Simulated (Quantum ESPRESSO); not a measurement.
# Bands by layer and vacuum level of monolayer SnO, part 8 of 10

Wanted: the bands by layer, the work function or ionisation potential, and valence spectra of monolayer SnO.

Quantum ESPRESSO 7.5; DFT, PBE, plane waves, ultrasoft GBRV pseudopotentials, scalar-relativistic (the session's first sound run).

So far. Step 2 (The crystal that the slab is cut from: self-consistent …): The run ends at a pressure of 4.91 GPa, with forces up to 0.55 eV/Å.

## Step 9: Bands by layer

The bands are solved at chosen points on the fixed potential, and their plane-wave coefficients give each state's share by layer.

Contents of bands.in:

```
&control
  calculation = 'bands'
  prefix = 'pes'
  outdir = './tmp'
  pseudo_dir = './pp'
  verbosity = 'high'
/
&system
  ibrav = 0
  nat = 4
  ntyp = 2
  ecutwfc = 40.0
  ecutrho = 200.0
  occupations = 'smearing'
  nbnd = 28
  smearing = 'fd'
  degauss = 0.00147
/
&electrons
  conv_thr = 4e-09
  mixing_beta = 0.3
  electron_maxstep = 120
  mixing_mode = 'local-TF'
  diago_full_acc = .true.
/
ATOMIC_SPECIES
Sn 118.7100 sn_pbe_v1.4.uspp.F.UPF
O 15.9990 o_pbe_v1.2.uspp.F.UPF
CELL_PARAMETERS angstrom
 3.815896070 0.000000000 0.000000000
 0.000000000 3.815896070 0.000000000
 0.000000000 0.000000000 17.293571040
ATOMIC_POSITIONS crystal
Sn 0.500000000 0.000000000 0.568599570
O 0.500000000 0.500000000 0.500000000
O 0.000000000 0.000000000 0.500000000
Sn 0.000000000 0.500000000 0.431400430
K_POINTS crystal
48
 0.50000000 0.50000000 0.00000000 1
 0.47500000 0.47500000 0.00000000 1
 0.45000000 0.45000000 0.00000000 1
 0.42500000 0.42500000 0.00000000 1
 0.40000000 0.40000000 0.00000000 1
 0.37500000 0.37500000 0.00000000 1
 ! [... 40 more points ...]
 0.50000000 0.42857143 0.00000000 1
 0.50000000 0.46428571 0.00000000 1
```

Run with:

```sh
> OMP_NUM_THREADS=1 mpirun -n 8 pw.x -nk 8 -in bands.in > bands.out
```

Output:

```text
[banner, memory and clock lines left out]
Program PWSCF v.7.5 starts

          URL

     Atomic positions and unit cell read from directory:
     ./tmp/pes.save/

     Message from routine setup:
     using ibrav=0 with symmetry is DISCOURAGED, use correct ibrav instead

     G-vector sticks info

     bravais-lattice index     =            0
     lattice parameter (alat)  =       7.2110  a.u.
     unit-cell volume          =    1699.3168 (a.u.)^3
     number of atoms/cell      =            4
     number of atomic types    =            2
     number of electrons       =        40.00
     number of Kohn-Sham states=           28
     kinetic-energy cutoff     =      40.0000  Ry
     charge density cutoff     =     200.0000  Ry
     Exchange-correlation= SLA  PW   PBE  PBE
                           (   1   4   3   4   0   0   0)

     celldm(1)=   7.210998  celldm(2)=   0.000000  celldm(3)=   0.000000
     celldm(4)=   0.000000  celldm(5)=   0.000000  celldm(6)=   0.000000

     crystal axes: (cart. coord. in units of alat)
               a(1) = (   1.000000   0.000000   0.000000 )
               a(2) = (   0.000000   1.000000   0.000000 )
               a(3) = (   0.000000   0.000000   4.531982 )

     reciprocal axes: (cart. coord. in units 2 pi/alat)
               b(1) = (  1.000000  0.000000  0.000000 )
               b(2) = (  0.000000  1.000000  0.000000 )
               b(3) = (  0.000000  0.000000  0.220654 )

     PseudoPot. # 1 for Sn read from file:
     ./pp/sn_pbe_v1.4.uspp.F.UPF
     Pseudo is Ultrasoft + core correction, Zval = 14.0
     Generated by new atomic code, or converted to UPF format
     Using radial grid of  891 points,  6 beta functions with:
                l(1) =   0
                l(2) =   0
                l(3) =   1
                l(4) =   1
                l(5) =   2
                l(6) =   2
     Q(r) pseudized with  8 coefficients,  rinner =    1.350   1.350   1.350
                                                       1.350   1.350

     PseudoPot. # 2 for O  read from file:
     ./pp/o_pbe_v1.2.uspp.F.UPF
     Pseudo is Ultrasoft + core correction, Zval =  6.0
     Generated by new atomic code, or converted to UPF format
     Using radial grid of  737 points,  5 beta functions with:
                l(1) =   0
                l(2) =   0
                l(3) =   1
                l(4) =   1
                l(5) =   2
     Q(r) pseudized with  8 coefficients,  rinner =    0.900   0.900   0.900
                                                       0.900   0.900

     atomic species   valence    mass     pseudopotential
     Sn               14.00   118.71000     Sn( 1.00)
     O                 6.00    15.99900     O ( 1.00)

     16 Sym. Ops., with inversion, found ( 8 have fractional translation)

                                    s                        frac. trans.

      isym =  1     identity

 cryst.   s( 1) = (     1          0          0      )
                  (     0          1          0      )
                  (     0          0          1      )

 cart.    s( 1) = (  1.0000000  0.0000000  0.0000000 )
                  (  0.0000000  1.0000000  0.0000000 )
                  (  0.0000000  0.0000000  1.0000000 )

      isym =  2     180 deg rotation - cart. axis [0,0,1]

 cryst.   s( 2) = (    -1          0          0      )
                  (     0         -1          0      )
                  (     0          0          1      )

 cart.    s( 2) = ( -1.0000000  0.0000000  0.0000000 )
                  (  0.0000000 -1.0000000  0.0000000 )
                  (  0.0000000  0.0000000  1.0000000 )

      isym =  3     180 deg rotation - cart. axis [0,1,0]

 cryst.   s( 3) = (    -1          0          0      )    f =(  0.5000000 )
                  (     0          1          0      )       ( -0.5000000 )
                  (     0          0         -1      )       (  0.0000000 )

 cart.    s( 3) = ( -1.0000000  0.0000000  0.0000000 )    f =(  0.5000000 )
                  (  0.0000000  1.0000000  0.0000000 )       ( -0.5000000 )
                  (  0.0000000  0.0000000 -1.0000000 )       (  0.0000000 )

      isym =  4     180 deg rotation - cart. axis [1,0,0]

 cryst.   s( 4) = (     1          0          0      )    f =(  0.5000000 )
                  (     0         -1          0      )       (  0.5000000 )
                  (     0          0         -1      )       (  0.0000000 )

 cart.    s( 4) = (  1.0000000  0.0000000  0.0000000 )    f =(  0.5000000 )
                  (  0.0000000 -1.0000000  0.0000000 )       (  0.5000000 )
                  (  0.0000000  0.0000000 -1.0000000 )       (  0.0000000 )

      isym =  5     180 deg rotation - cart. axis [1,1,0]

 cryst.   s( 5) = (     0          1          0      )
                  (     1          0          0      )
                  (     0          0         -1      )

 cart.    s( 5) = (  0.0000000  1.0000000  0.0000000 )
                  (  1.0000000  0.0000000  0.0000000 )
                  (  0.0000000  0.0000000 -1.0000000 )

      isym =  6     180 deg rotation - cart. axis [1,-1,0]

 cryst.   s( 6) = (     0         -1          0      )
                  (    -1          0          0      )
                  (     0          0         -1      )

 cart.    s( 6) = (  0.0000000 -1.0000000  0.0000000 )
                  ( -1.0000000  0.0000000  0.0000000 )
                  (  0.0000000  0.0000000 -1.0000000 )

      isym =  7      90 deg rotation - cart. axis [0,0,-1]

 cryst.   s( 7) = (     0         -1          0      )    f =(  0.5000000 )
                  (     1          0          0      )       (  0.5000000 )
                  (     0          0          1      )       (  0.0000000 )

 cart.    s( 7) = (  0.0000000  1.0000000  0.0000000 )    f =(  0.5000000 )
                  ( -1.0000000  0.0000000  0.0000000 )       (  0.5000000 )
                  (  0.0000000  0.0000000  1.0000000 )       (  0.0000000 )

      isym =  8      90 deg rotation - cart. axis [0,0,1]

 cryst.   s( 8) = (     0          1          0      )    f =(  0.5000000 )
                  (    -1          0          0      )       ( -0.5000000 )
                  (     0          0          1      )       (  0.0000000 )

 cart.    s( 8) = (  0.0000000 -1.0000000  0.0000000 )    f =(  0.5000000 )
                  (  1.0000000  0.0000000  0.0000000 )       ( -0.5000000 )
                  (  0.0000000  0.0000000  1.0000000 )       (  0.0000000 )

      isym =  9     inversion

 cryst.   s( 9) = (    -1          0          0      )    f =(  0.5000000 )
[...]
cart.    s( 9) = ( -1.0000000  0.0000000  0.0000000 )    f =(  0.5000000 )
[...]
k(    5) = (   0.4000000   0.4000000   0.0000000), wk =   0.0416667
        k(    6) = (   0.3750000   0.3750000   0.0000000), wk =   0.0416667
        k(    7) = (   0.3500000   0.3500000   0.0000000), wk =   0.0416667
        k(    8) = (   0.3250000   0.3250000   0.0000000), wk =   0.0416667
        k(    9) = (   0.3000000   0.3000000   0.0000000), wk =   0.0416667
        k(   10) = (   0.2750000   0.2750000   0.0000000), wk =   0.0416667
        k(   11) = (   0.2500000   0.2500000   0.0000000), wk =   0.0416667
        k(   12) = (   0.2250000   0.2250000   0.0000000), wk =   0.0416667
        k(   13) = (   0.2000000   0.2000000   0.0000000), wk =   0.0416667
        k(   14) = (   0.1750000   0.1750000   0.0000000), wk =   0.0416667
        k(   15) = (   0.1500000   0.1500000   0.0000000), wk =   0.0416667
        k(   16) = (   0.1250000   0.1250000   0.0000000), wk =   0.0416667
[...]
cryst. coord.
[...]
k(   41) = (   0.5000000   0.2142857   0.0000000), wk =   0.0416667
        k(   42) = (   0.5000000   0.2500000   0.0000000), wk =   0.0416667
        k(   43) = (   0.5000000   0.2857143   0.0000000), wk =   0.0416667
        k(   44) = (   0.5000000   0.3214286   0.0000000), wk =   0.0416667
        k(   45) = (   0.5000000   0.3571429   0.0000000), wk =   0.0416667
        k(   46) = (   0.5000000   0.3928571   0.0000000), wk =   0.0416667
        k(   47) = (   0.5000000   0.4285714   0.0000000), wk =   0.0416667
        k(   48) = (   0.5000000   0.4642857   0.0000000), wk =   0.0416667

     Dense  grid:    81127 G-vectors     FFT dimensions: (  36,  36, 150)

     Smooth grid:    58107 G-vectors     FFT dimensions: (  30,  30, 135)

     Dynamical RAM for                 wfc:       3.10 MB

     Dynamical RAM for     wfc (w. buffer):       3.10 MB

     Dynamical RAM for           str. fact:       2.48 MB

     Dynamical RAM for           local pot:       0.00 MB

     Dynamical RAM for          nlocal pot:       6.87 MB

     Dynamical RAM for                qrad:       2.27 MB

     Dynamical RAM for          rho,v,vnew:       8.16 MB

     Dynamical RAM for           G-vectors:       5.09 MB

     Dynamical RAM for          h,s,v(r/c):       0.14 MB

     Dynamical RAM for          <psi|beta>:       0.03 MB

     Dynamical RAM for                 psi:       6.20 MB

     Dynamical RAM for                hpsi:       6.20 MB

     Dynamical RAM for                spsi:       6.20 MB

     Dynamical RAM for      wfcinit/wfcrot:       6.22 MB

     Dynamical RAM for           addusdens:      30.17 MB

     The potential is recalculated from file :
     ./tmp/pes.save/charge-density

     negative rho (up, down):  2.075E-04 0.000E+00
     Starting wfcs are   26 randomized atomic wfcs +    2 random wfcs

     Band Structure Calculation
     Davidson diagonalization with overlap

     Computing kpt #:     1  of     6 on this pool

     Computing kpt #:     2  of     6 on this pool

     Computing kpt #:     3  of     6 on this pool

     Computing kpt #:     4  of     6 on this pool

     Computing kpt #:     5  of     6 on this pool

     Computing kpt #:     6  of     6 on this pool

     ethr =  1.00E-11,  avg # of iterations = 57.6

     End of band structure calculation

          k = 0.5000 0.5000 0.0000 (  7284 PWs)   bands (ev):

   -21.9537 -21.9537 -21.6325 -21.6325 -21.5924 -21.5924 -21.5337 -21.5337
   -21.5192 -21.5192 -18.4106 -18.4106  -8.9049  -8.9049  -5.2932  -5.2932
    -2.4331  -2.4331  -2.1136  -2.1136   1.6776   1.6776   3.7844   3.7844
     5.1310   5.1310   6.1025   6.1025

          k = 0.4750 0.4750 0.0000 (  7284 PWs)   bands (ev):

   -21.9538 -21.9521 -21.6324 -21.6323 -21.5930 -21.5929 -21.5341 -21.5337
   -21.5195 -21.5193 -18.4220 -18.4056  -8.8979  -8.8813  -5.3142  -5.2847
    -2.4666  -2.4364  -2.1254  -2.0973   1.6678   1.7036   3.7672   3.7886
     5.1722   5.1755   6.0711   6.0840

          k = 0.4500 0.4500 0.0000 (  7268 PWs)   bands (ev):

   -21.9542 -21.9474 -21.6321 -21.6318 -21.5948 -21.5943 -21.5352 -21.5338
   -21.5203 -21.5197 -18.4559 -18.3909  -8.8773  -8.8110  -5.3747  -5.2593
    -2.5642  -2.4463  -2.1609  -2.0510   1.6432   1.7793   3.7221   3.8012
     5.2864   5.2901   5.9939   6.0325

          k = 0.4250 0.4250 0.0000 (  7246 PWs)   bands (ev):

   -21.9549 -21.9395 -21.6315 -21.6308 -21.5976 -21.5966 -21.5371 -21.5339
   -21.5217 -21.5202 -18.5107 -18.3666  -8.8436  -8.6960  -5.4682  -5.2173
    -2.7178  -2.4626  -2.2191  -1.9813   1.6148   1.8987   3.6627   3.8217
     5.3839   5.4434   5.9593   5.9675

          k = 0.4000 0.4000 0.0000 (  7270 PWs)   bands (ev):

   -21.9559 -21.9285 -21.6308 -21.6296 -21.6012 -21.5997 -21.5396 -21.5341
   -21.5237 -21.5210 -18.5845 -18.3334  -8.7978  -8.5391  -5.5855  -5.1593
    -2.9171  -2.4847  -2.2985  -1.8970   1.5958   2.0545   3.6010   3.8494
     5.2969   5.5521   5.9727   6.1256

          k = 0.3750 0.3750 0.0000 (  7274 PWs)   bands (ev):

   -21.9575 -21.9144 -21.6298 -21.6280 -21.6052 -21.6036 -21.5426 -21.5343
[...]
5.0734   5.4949   6.1626   6.4201

          k = 0.3500 0.3500 0.0000 (  7272 PWs)   bands (ev):

[...]
4.8005   5.3533   6.2153   6.4359

          k = 0.3250 0.3250 0.0000 (  7264 PWs)   bands (ev):

[...]
4.5097   5.1943   5.8941   6.2763

          k = 0.3000 0.3000 0.0000 (  7262 PWs)   bands (ev):

[...]
4.2141   5.0464   5.5858   5.9718

          k = 0.2750 0.2750 0.0000 (  7244 PWs)   bands (ev):

[...]
4.0494   4.9311   5.2951   5.6706

          k = 0.2500 0.2500 0.0000 (  7252 PWs)   bands (ev):

[...]
4.0895   4.8673   5.0241   5.3806

          k = 0.2250 0.2250 0.0000 (  7244 PWs)   bands (ev):

[...]
4.1252   4.7744   4.8659   5.1083

          k = 0.2000 0.2000 0.0000 (  7260 PWs)   bands (ev):

[...]
4.1548   4.5475   4.8560   4.9299

          k = 0.1750 0.1750 0.0000 (  7250 PWs)   bands (ev):

[...]
4.3445   4.3446   4.6360   5.0420

          k = 0.1500 0.1500 0.0000 (  7260 PWs)   bands (ev):

[...]
4.1919   4.4447   4.6581   5.1950

          k = 0.1250 0.1250 0.0000 (  7269 PWs)   bands (ev):

[...]
4.1994   4.2843   4.9733   5.3734

[...]
k = 0.5000 0.2143 0.0000 (  7226 PWs)   bands (ev):

[...]
5.0182   5.0182   6.5250   6.5250

          k = 0.5000 0.2500 0.0000 (  7242 PWs)   bands (ev):

[...]
5.1210   5.1210   6.6370   6.6370

          k = 0.5000 0.2857 0.0000 (  7260 PWs)   bands (ev):

[...]
5.2553   5.2553   6.5527   6.5527

          k = 0.5000 0.3214 0.0000 (  7262 PWs)   bands (ev):

[...]
5.3905   5.3905   6.2697   6.2697

          k = 0.5000 0.3571 0.0000 (  7262 PWs)   bands (ev):

[...]
5.4801   5.4801   6.0319   6.0319

          k = 0.5000 0.3929 0.0000 (  7244 PWs)   bands (ev):

[...]
-21.5208 -21.5208 -18.4392 -18.4392  -8.7674  -8.7674  -5.3463  -5.3463
    -2.6058  -2.6058  -2.0880  -2.0880   1.7393   1.7393   3.7705   3.7705
     5.4343   5.4343   5.9585   5.9585

          k = 0.5000 0.4286 0.0000 (  7268 PWs)   bands (ev):

   -21.9508 -21.9508 -21.6319 -21.6319 -21.5946 -21.5946 -21.5345 -21.5345
   -21.5200 -21.5200 -18.4236 -18.4236  -8.8430  -8.8430  -5.3181  -5.3181
    -2.5098  -2.5098  -2.1028  -2.1028   1.7079   1.7079   3.7677   3.7677
     5.2923   5.2923   6.0135   6.0135

          k = 0.5000 0.4643 0.0000 (  7292 PWs)   bands (ev):

   -21.9530 -21.9530 -21.6324 -21.6324 -21.5930 -21.5930 -21.5339 -21.5339
   -21.5194 -21.5194 -18.4139 -18.4139  -8.8893  -8.8893  -5.2996  -5.2996
    -2.4521  -2.4521  -2.1111  -2.1111   1.6856   1.6856   3.7782   3.7782
     5.1747   5.1747   6.0773   6.0773

     XML data file, pseudopotentials, collected wavefunctions

                                        0.00s GPU  (     294 calls)
```

Elapsed: 21 s, on 8 MPI ranks of Arm Neoverse V2, shared host; 2.8 min of CPU time.

A(k,E), total over k along the path and E. Zero: valence-band maximum.

Ten even steps from '0' (0.02 eV⁻¹) to '9' (3.79 eV⁻¹), each cell a mean:
```
222246479989998973355543564222
555545741366566324410000013555
000124465310001344100000000000
001221136520002576410000000000
555323200256565201366666666555
222210000001210000001111111122
000000000000000000000000000000
000000000000000000000000000000
000000000000000000000000000000
000000000000000000000000000000
111233333333333333332222211111
997421100000000000134555566789
456566543322222223310000015654
001321234567776541000000363100
000022113332123345310015410000
000013531000000012454562000000
433332132123332101258842112334
334310003642223565542245655433
000123345456666555200000000000
000000321100000001221000000000
000002100000000000024542000000
000121001100000112332135620000
```
Columns: k along the path (Å⁻¹) from 0 to 2.81; rows upwards: E (eV) from -6.67 to 5.87.

A(k,E), top over k along the path and E. Zero: valence-band maximum.

Ten even steps from '0' (0.00 eV⁻¹) to '9' (0.75 eV⁻¹), each cell a mean:
```
333468689889997862366554796333
999877951354445224520000025999
111136676310001454100000000111
001341246520002588621011111100
666434310255555201599999988776
332210000001110000012222111223
000000000000000000000000000000
000000000000000000000000000000
000000000000000000000000000000
000000011100000111000000000000
112344444444444444443222222111
987421000000000000136777778899
111244210000000123320000001111
000001233210001110000000000000
000000000000000000000000000000
000000000000000000000000000000
000000000013332000001100000000
001000001221112210000001111100
000001111000000012000000000000
000000110000000000110000000000
000000000000000000002210000000
000000000000000001110011100000
```
Columns: k along the path (Å⁻¹) from 0 to 2.81; rows upwards: E (eV) from -6.67 to 5.87.

A(k,E), middle over k along the path and E. Zero: valence-band maximum.

Values in eV⁻¹, 12 rows by 16 columns, each cell a mean:
```
0.47 0.45 0.61 0.83 0.69 0.81 0.92 0.86 0.62 0.64 0.78 0.64 0.45 0.54 0.48 0.47
0.10 0.16 0.44 0.64 1.10 0.38 0.12 0.20 0.89 0.65 0.11 0.06 0.07 0.08 0.10 0.10
0.63 0.60 0.39 0.33 0.22 0.85 0.98 0.95 0.43 0.33 0.52 0.53 0.55 0.59 0.63 0.63
0.09 0.08 0.06 0.04 0.04 0.06 0.10 0.08 0.05 0.04 0.05 0.06 0.06 0.06 0.07 0.09
0.05 0.05 0.04 0.05 0.05 0.05 0.06 0.05 0.05 0.04 0.04 0.04 0.04 0.04 0.04 0.05
0.20 0.25 0.36 0.39 0.39 0.39 0.39 0.39 0.38 0.37 0.33 0.23 0.23 0.21 0.19 0.20
2.08 1.64 1.13 0.87 0.65 0.47 0.45 0.40 0.32 0.40 0.45 0.54 0.57 0.73 1.74 2.08
0.19 0.58 0.79 0.54 1.03 1.84 2.10 2.05 1.72 0.88 0.22 0.14 0.76 1.47 0.53 0.19
0.24 0.31 0.83 1.45 0.79 0.30 0.25 0.26 0.42 1.02 1.78 1.86 1.09 0.23 0.20 0.24
1.31 1.22 0.69 0.34 1.13 1.31 1.13 1.26 1.64 1.58 1.38 1.36 1.41 1.36 1.33 1.32
0.07 0.10 0.35 1.12 1.00 0.79 0.86 0.78 0.57 0.71 0.57 0.24 0.17 0.13 0.08 0.07
0.02 0.10 0.65 0.36 0.23 0.20 0.18 0.19 0.28 0.51 0.85 1.22 1.31 0.73 0.03 0.02
```
Columns: k along the path (Å⁻¹) from 0 to 2.81; rows upwards: E (eV) from -6.67 to 5.87.

Peaks of A(k,E) at the labelled points: for each region the eleven nearest the zero at most, each over 6 % of that point's highest, and the highest may be left out; weight and spread sum the levels within three half widths or 0.3 eV, so near peaks share levels. Peaks of the spectral function, the first 40 of 50 rows:

```csv
point,weight on,E (eV),A (1/eV),weight near the peak,rms spread of levels (eV)
M,total,-3.83,4.259,2,0
M,total,-0.97,5.051,4,0.16
M,total,-0.67,5.053,4,0.16
M,total,3.13,4.285,2,0
M,total,5.25,4.307,2,0
M,top,-3.83,0.17,0.078,0
M,top,-0.65,1.221,0.576,0.012
M,top,3.13,1.078,0.503,0
M,top,5.25,1.396,0.65,0
M,middle,-3.83,3.756,1.766,0
M,middle,-0.97,4.523,2.706,0.141
M,middle,3.13,1.718,0.802,0
M,middle,5.25,1.232,0.569,0
Γ,total,-4.63,4.328,2,0
Γ,total,-3.69,2.278,1,0
Γ,total,-2.03,2.659,3,0.199
Γ,total,-1.63,4.533,3,0.199
Γ,total,-0.05,2.191,1,0
Γ,total,3.19,3.977,2,0.043
Γ,total,5.11,2.94,2,0.147
Γ,total,5.63,5.007,3,0.123
Γ,top,-4.63,0.081,0.03,0
Γ,top,-3.69,0.562,0.263,0
Γ,top,-0.05,0.57,0.267,0
Γ,top,3.17,0.713,0.356,0.04
Γ,top,5.63,0.975,0.616,0.126
Γ,middle,-4.63,4.103,1.912,0
Γ,middle,-3.69,0.971,0.389,0
Γ,middle,-2.03,2.565,2.931,0.199
Γ,middle,-1.63,4.418,2.931,0.199
Γ,middle,-0.05,0.984,0.435,0
Γ,middle,3.19,2.457,1.236,0.042
Γ,middle,5.65,2.251,1.13,0.077
X,total,-5.99,4.266,2,0
X,total,-3.67,4.769,4,0.208
X,total,-3.27,4.76,4,0.208
X,total,-0.51,4.276,2,0
X,total,3.23,4.262,2,0
X,total,5.83,4.258,2,0
X,top,-5.99,0.349,0.164,0
```

States with weight above 0.08 nearest the zero at M of the zone, within the window kept, -7.0 to 6.0 eV (levels that the program groups as degenerate share a row):

| E (eV) | weight, total | weight, top | weight, middle |
| --- | --- | --- | --- |
| -3.84 | 2.00 | 0.08 | 1.77 |
| -0.98 | 2.00 | 0.00 | 2.00 |
| -0.66 | 2.00 | 0.57 | 0.71 |
| 3.13 | 2.00 | 0.50 | 0.80 |
| 5.24 | 2.00 | 0.65 | 0.57 |

States with weight above 0.08 nearest the zero at Γ of the zone, within the window kept, -7.0 to 6.0 eV (levels that the program groups as degenerate share a row):

```
E (eV)  weight, total  weight, top  weight, middle
 -4.63           2.00         0.03            1.91
 -3.70           1.00         0.26            0.39
 -2.05           1.00         0.01            0.97
 -1.63           2.00         0.01            1.96
 -0.04           1.00         0.27            0.43
  3.14           1.00         0.23            0.51
  3.22           1.00         0.12            0.73
  5.09           1.00         0.08            0.07
  5.38           1.00         0.23            0.11
  5.64           2.00         0.39            1.02
```

States with weight above 0.08 nearest the zero at X of the zone, within the window kept, -7.0 to 6.0 eV (levels that the program groups as degenerate share a row):

```
E (eV)  weight, total  weight, top  weight, middle
 -5.98           2.00         0.16            1.58
 -3.67           2.00         0.07            1.79
 -3.26           2.00         0.02            1.94
 -0.52           2.00         0.53            0.83
  3.22           2.00         0.60            0.65
  5.83           2.00         0.43            1.08
```

(Part 8 of 10 ends here.)

[Logs are printed without paths, hosts, clocks, repeated set-up lines and the standing remarks that a program may print on its own settings, such as how far it seeks lower states.]

[Hosts, paths, dates, database ids (printed as entryN), source tags and the programs' standing remarks are cut or masked in the printed files.]

[Maps of the electrostatic potential energy from the unnamed code leave out the sawtooth potential of an applied field or a dipole correction, so their vacuum need not be flat; work functions include it.]
